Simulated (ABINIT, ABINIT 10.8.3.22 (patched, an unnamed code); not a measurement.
# A GW chain in ABINIT: CsH (Fm-3m)

How does a plane-wave GW calculation on CsH (Fm-3m) run from the first input to the gap?

Method: LDA and many-body steps on it, plane waves, in ABINIT 10.8.3.22 (patched build).

This is a report of a sequence of runs, with most program output left out.

The database entry behind the starting cell differs from later determinations by our own check (0.1 to 0.3 % short, probably kX units), so it need not match the best structure at ambient conditions.

## 1. The structure

It takes space group Fm-3m (No. 225, cubic). Conventional cell: a = 6.376 Å, b = 6.376 Å, c = 6.376 Å, α = 90.00°, β = 90.00°, γ = 90.00°. Nearest to Cs lie 6 H at 3.19 Å. H has 6 Cs at 3.19 Å nearest. Farther neighbours are not listed.

As a file:

```cif
data_structure
_symmetry_space_group_name_H-M 'Fm-3m'
_symmetry_Int_Tables_number 225
_cell_length_a 6.3760
_cell_length_b 6.3760
_cell_length_c 6.3760
_cell_angle_alpha 90.000
_cell_angle_beta 90.000
_cell_angle_gamma 90.000
_cell_volume 259.21
loop_
_atom_site_label
_atom_site_type_symbol
_atom_site_symmetry_multiplicity
_atom_site_Wyckoff_symbol
_atom_site_fract_x
_atom_site_fract_y
_atom_site_fract_z
_atom_site_occupancy
Cs1 Cs 4 a 0.00000 0.00000 0.00000 1
H1 H 4 b 0.50000 0.00000 0.00000 1
```

The cell and positions come from the Crystallography Open Database and are kept as given unless a step says otherwise. Spin-orbit coupling is left out unless a step names it.

## 2. Ground state

This step: ABINIT 10.8.3.22 (patched build); DFT, LDA, plane waves, norm-conserving pseudopotentials.

The ground-state density comes first.

run.abi

```
acell 3*1.0 Angstrom
rprim 
  -0.000000000000 3.188000000000 3.188000000000
  3.188000000000 -0.000000000000 3.188000000000
  3.188000000000 3.188000000000 -0.000000000000
ntypat 2
znucl 55 1
natom 2
typat 1 2
xred 
  0.000000000000 0.000000000000 0.000000000000
  0.500000000000 0.500000000000 0.500000000000
pp_dirpath "pseudos"
pseudos "Cs.upf, H.upf"
ecut 31
ngkpt 6 6 6
nshiftk 1
shiftk 0 0 0
kptopt 1
chksymbreak 0
nband 10
occopt 1
tolvrs 1e-10
nstep 60
prtwf 0
optforces 0
optstress 0
indata_prefix "in"
outdata_prefix "out"
tmpdata_prefix "tmp"
```

The run is started by

```sh
$ abinit run.abi > log
```

Wall time 15 s (1 MPI rank of Arm Neoverse V2, shared host); peak memory 0.08 GiB.

This step gave:

```
total energy               : -653.8062 eV
gap                        : 1.956 eV
k of the valence top       : 0.5, 0, 0
k of the conduction bottom : 0.5, 0, 0
least direct gap           : 1.956 eV
```

The gap is direct, at (0.500, 0.000, 0.000).

## 3. Bands along the symmetry lines

Levels along a band path, at the cheap level, show where the edges lie and whether the meshes to come will hold them.

run.abi

```
acell 3*1.0 Angstrom
rprim 
  -0.000000000000 3.188000000000 3.188000000000
  3.188000000000 -0.000000000000 3.188000000000
  3.188000000000 3.188000000000 -0.000000000000
ntypat 2
znucl 55 1
natom 2
typat 1 2
xred 
  0.000000000000 0.000000000000 0.000000000000
  0.500000000000 0.500000000000 0.500000000000
pp_dirpath "pseudos"
pseudos "Cs.upf, H.upf"
ecut 31
iscf -2
irdden 1
kptopt 0
nkpt 50
kpt 
  0.00000000 0.00000000 0.00000000
  0.06250000 0.00000000 0.06250000
  0.12500000 0.00000000 0.12500000
  0.18750000 0.00000000 0.18750000
  0.25000000 0.00000000 0.25000000
  0.31250000 0.00000000 0.31250000
  0.37500000 0.00000000 0.37500000
  0.43750000 0.00000000 0.43750000
  0.50000000 0.00000000 0.50000000
  0.51562500 0.03125000 0.51562500
  0.53125000 0.06250000 0.53125000
  0.54687500 0.09375000 0.54687500
  0.56250000 0.12500000 0.56250000
  0.57812500 0.15625000 0.57812500
  0.59375000 0.18750000 0.59375000
  0.60937500 0.21875000 0.60937500
  0.62500000 0.25000000 0.62500000
  0.37500000 0.37500000 0.75000000
  0.32812500 0.32812500 0.65625000
  0.28125000 0.28125000 0.56250000
  0.23437500 0.23437500 0.46875000
  0.18750000 0.18750000 0.37500000
  0.14062500 0.14062500 0.28125000
  0.09375000 0.09375000 0.18750000
  0.04687500 0.04687500 0.09375000
  0.00000000 0.00000000 0.00000000
  0.06250000 0.06250000 0.06250000
  0.12500000 0.12500000 0.12500000
  0.18750000 0.18750000 0.18750000
  0.25000000 0.25000000 0.25000000
  0.31250000 0.31250000 0.31250000
  0.37500000 0.37500000 0.37500000
  0.43750000 0.43750000 0.43750000
  0.50000000 0.50000000 0.50000000
  0.50000000 0.46875000 0.53125000
  0.50000000 0.43750000 0.56250000
  0.50000000 0.40625000 0.59375000
  0.50000000 0.37500000 0.62500000
  0.50000000 0.34375000 0.65625000
  0.50000000 0.31250000 0.68750000
  0.50000000 0.28125000 0.71875000
  0.50000000 0.25000000 0.75000000
  0.50000000 0.21875000 0.71875000
  0.50000000 0.18750000 0.68750000
  0.50000000 0.15625000 0.65625000
  0.50000000 0.12500000 0.62500000
  0.50000000 0.09375000 0.59375000
  0.50000000 0.06250000 0.56250000
  0.50000000 0.03125000 0.53125000
  0.50000000 0.00000000 0.50000000
istwfk *1
nband 12
nbdbuf 2
tolwfr 1e-08
nstep 40
prtwf 0
prtvol 0
indata_prefix "in"
outdata_prefix "out"
tmpdata_prefix "tmp"
```

The run is started by

```sh
$ abinit run.abi > log
```

Wall time 39 s (1 MPI rank); peak memory 0.09 GiB.

Numbers from this step:

```yaml
gap: 1.956 eV
k_of_the_valence_top: 0.5, 0.5, 0.5
k_of_the_conduction_bottom: 0.5, 0.5, 0.5
least_direct_gap: 1.956 eV
```

The gap is 1.956 eV, as in the run before at this level.

The electronic bands at the labelled points (eV, zero at the top of the highest filled band; v1 is the highest filled band, c1 the lowest empty one):

| point | v4 | v3 | v2 | v1 | c1 | c2 | c3 | c4 |
| --- | --- | --- | --- | --- | --- | --- | --- | --- |
| Γ | -7.89 | -7.89 | -7.89 | -1.86 | 5.02 | 5.02 | 5.02 | 5.67 |
| halfway | -8.33 | -8.03 | -8.03 | -1.06 | 3.64 | 4.04 | 5.84 | 5.84 |
| X | -8.63 | -8.17 | -8.17 | -1.20 | 2.89 | 5.30 | 7.87 | 7.87 |
| halfway | -8.60 | -8.24 | -8.16 | -1.08 | 3.01 | 5.05 | 6.87 | 6.94 |
| U | -8.51 | -8.38 | -8.11 | -0.79 | 3.17 | 4.56 | 6.07 | 6.45 |
| jump to K | -8.51 | -8.38 | -8.11 | -0.79 | 3.17 | 4.56 | 6.07 | 6.45 |
| halfway | -8.41 | -8.09 | -7.94 | -0.77 | 3.39 | 3.93 | 5.33 | 5.83 |
| Γ | -7.89 | -7.89 | -7.89 | -1.86 | 5.02 | 5.02 | 5.02 | 5.67 |
| halfway | -8.36 | -7.94 | -7.94 | -1.00 | 3.36 | 5.05 | 5.05 | 5.60 |
| L | -8.76 | -7.99 | -7.99 | 0.00 | 1.96 | 4.58 | 4.58 | 6.84 |
| halfway | -8.63 | -8.21 | -8.06 | -0.40 | 2.75 | 4.26 | 5.19 | 7.23 |
| W | -8.41 | -8.41 | -8.22 | -0.75 | 3.92 | 3.92 | 4.95 | 8.26 |
| halfway | -8.57 | -8.25 | -8.20 | -0.99 | 3.17 | 4.82 | 5.86 | 8.08 |
| X | -8.63 | -8.17 | -8.17 | -1.20 | 2.89 | 5.30 | 7.87 | 7.87 |

## 4. Empty states on the mesh, 4×4×4 mesh, 40 bands

The sums over transitions need many empty states on a uniform mesh; this step solves for them.

run.abi

```
acell 3*1.0 Angstrom
rprim 
  -0.000000000000 3.188000000000 3.188000000000
  3.188000000000 -0.000000000000 3.188000000000
  3.188000000000 3.188000000000 -0.000000000000
ntypat 2
znucl 55 1
natom 2
typat 1 2
xred 
  0.000000000000 0.000000000000 0.000000000000
  0.500000000000 0.500000000000 0.500000000000
pp_dirpath "pseudos"
pseudos "Cs.upf, H.upf"
ecut 31
ngkpt 4 4 4
nshiftk 1
shiftk 0 0 0
kptopt 1
chksymbreak 0
iscf -2
irdden 1
istwfk *1
nband 40
nbdbuf 4
tolwfr 1e-09
nstep 60
prtvol 0
indata_prefix "in"
outdata_prefix "out"
tmpdata_prefix "tmp"
```

The run is started by

```sh
$ abinit run.abi > log
```

Elapsed: 20 s, on 1 MPI rank; peak memory 0.08 GiB.

This step gave:

```yaml
gap: 1.956 eV
k_of_the_valence_top: 0.5, 0, 0
k_of_the_conduction_bottom: 0.5, 0, 0
least_direct_gap: 1.956 eV
k_points_computed: 8
lowest_point_of_the_top_converged_band_above_the_valence_top: 25.21 eV
```

On this mesh the gap is 1.956 eV.

## 5. Screening, 4×4×4 mesh, 36 bands, screening to 98 eV

The RPA dielectric matrix is built and inverted for each q.

This step: RPA screening on LDA, plane waves, norm-conserving pseudopotentials.

run.abi, as its differences from that of step 4:

```diff
@@ -20,10 +20,11 @@
 chksymbreak 0
-iscf -2
-irdden 1
 istwfk *1
-nband 40
-nbdbuf 4
-tolwfr 1e-09
-nstep 60
-prtvol 0
+occopt 1
+irdwfk 1
+optdriver 3
+nband 36
+ecuteps 3.6
+inclvkb 2
+awtr 1
+symchi 1
 indata_prefix "in"
```

The run is started by

```sh
$ abinit run.abi > log
```

Run time: 11 s. Hardware: 1 MPI rank; peak memory 0.22 GiB.

Numbers from this step:

```
ε∞ with local fields, on this mesh, along the program's q direction : 3.241
the same without local fields                                       : 3.755
plasma frequency                                                    : 14.59 eV
plane waves in the screening matrix                                 : 137
```

Local fields lower ε∞ by 14 %.

## 6. Self-energy, 4×4×4 mesh, 36 bands, screening to 98 eV

The self-energy is evaluated for the states that the input lists, and the levels follow from it, in one-shot runs by the linearised quasiparticle equation.

This step: G0W0 on LDA, plane waves, norm-conserving pseudopotentials.

run.abi, as its differences from that of step 5:

```diff
@@ -23,8 +23,17 @@
 irdwfk 1
-optdriver 3
+optdriver 4
 nband 36
+gwcalctyp 0
+ecutsigx 31
+symsigma 1
+nkptgw 2
+kptgw 
+  0.5000000000 0.0000000000 0.0000000000
+  0.0000000000 0.0000000000 0.0000000000
+bdgw 
+  3 8
+  2 8
 ecuteps 3.6
-inclvkb 2
-awtr 1
-symchi 1
+irdscr 1
+ppmodel 1
 indata_prefix "in"
```

The run is started by

```sh
$ abinit run.abi > log
```

Run time: 6.8 s. Hardware: 1 MPI rank; peak memory 0.23 GiB.

This step gave:

| Quantity | Value |
| --- | --- |
| G0W0 gap on the points computed | 3.983 eV |
| starting gap on the mesh | 1.956 eV |
| k of the valence top | 0.5, 0, 0 |
| k of the conduction bottom | 0.5, 0, 0 |
| Z at the valence top | 0.778 |
| Z at the conduction bottom | 0.834 |
| least direct G0W0 gap on the computed points | 3.983 eV |

The gap on the mesh goes from 1.96 eV to 3.98 eV, a correction of +2.03 eV.

Limits: finite bands, cutoff and mesh; no spin-orbit coupling. v1 is the top filled band, c1 the lowest empty one. Levels before and after the correction, in eV, zero at the valence-band top of each column:

```
           conduction bottom  valence top
Kohn-Sham               1.96         0.00
     G0W0               3.98         0.00
```

```
                     level  energy (eV)
Kohn-Sham  (0.5 0 0) v3-v2       -7.987
Kohn-Sham     (0.5 0 0) v1        0.000
Kohn-Sham     (0.5 0 0) c1        1.956
Kohn-Sham  (0.5 0 0) c2-c3        4.579
     G0W0  (0.5 0 0) v3-v2       -8.393
     G0W0     (0.5 0 0) v1        0.000
     G0W0     (0.5 0 0) c1        3.983
     G0W0  (0.5 0 0) c2-c3        6.913
```

## 7. Where the time went

Times are wall times on 1 MPI rank of Arm Neoverse V2, shared host, good to a factor of about two.

```csv
step,time,share,memory (GiB)
ground state,15 s,16 %,0.08
bands along the symmetry lines,39 s,42 %,0.09
empty states on the mesh,20 s,22 %,0.08
screening,11 s,12 %,0.22
self-energy,6.8 s,7 %,0.23
```

## 8. Results

```yaml
lda_gap: 1.96 eV, direct
g0w0_gap_on_the_mesh: 3.98 eV
gw_settings: 4×4×4 mesh, 36 bands, screening to 98 eV, Godby-Needs plasmon pole
known_limits: not at the basis limit; no spin-orbit coupling
```

G0W0 moves the gap on the mesh from 1.96 eV to 3.98 eV (+2.03 eV), with Z of 0.78 and 0.83 at the edges. Local fields lower the RPA ε∞ on this mesh from 3.76 to 3.24. Only 2 of the mesh's irreducible points were corrected, so a valley elsewhere could overtake. The dearest step here is «bands along the symmetry lines». Bands and cutoff are finite, so the gap is not at the basis limit. The miss can reach some tenths of an eV and take either sign; the mesh is an error of its own. In the G0W0 run levels were corrected at 2 k points alone, so a gap called «on the mesh» is the least over those, and an edge elsewhere would be missed. The many-body steps are scalar-relativistic: spin-orbit coupling is not in them.

[Paths, hosts, dates, memory and timing lines, banners, echoed tables and standing remarks are left out of the program output.]

[Logs are printed without paths, hosts, clocks, repeated set-up lines and the standing remarks that a program may print on its own settings, such as how far it seeks lower states.]

[Runs of the session that timed out or met a known fault of the program may be left out.]

[Hosts, paths, dates, database ids (printed as entryN), source tags and the programs' standing remarks are cut or masked in the printed files.]

[G0W0 gaps are taken among the corrected bands and points alone; a level outside them can change the order at an edge.]

[Where the unnamed code stands beside ABINIT at settings called matched, ABINIT's density can come from a denser mesh and the files from another edition; pairs whose starting gaps differed by over 0.03 eV were left out, so agreement reads better than it is.]
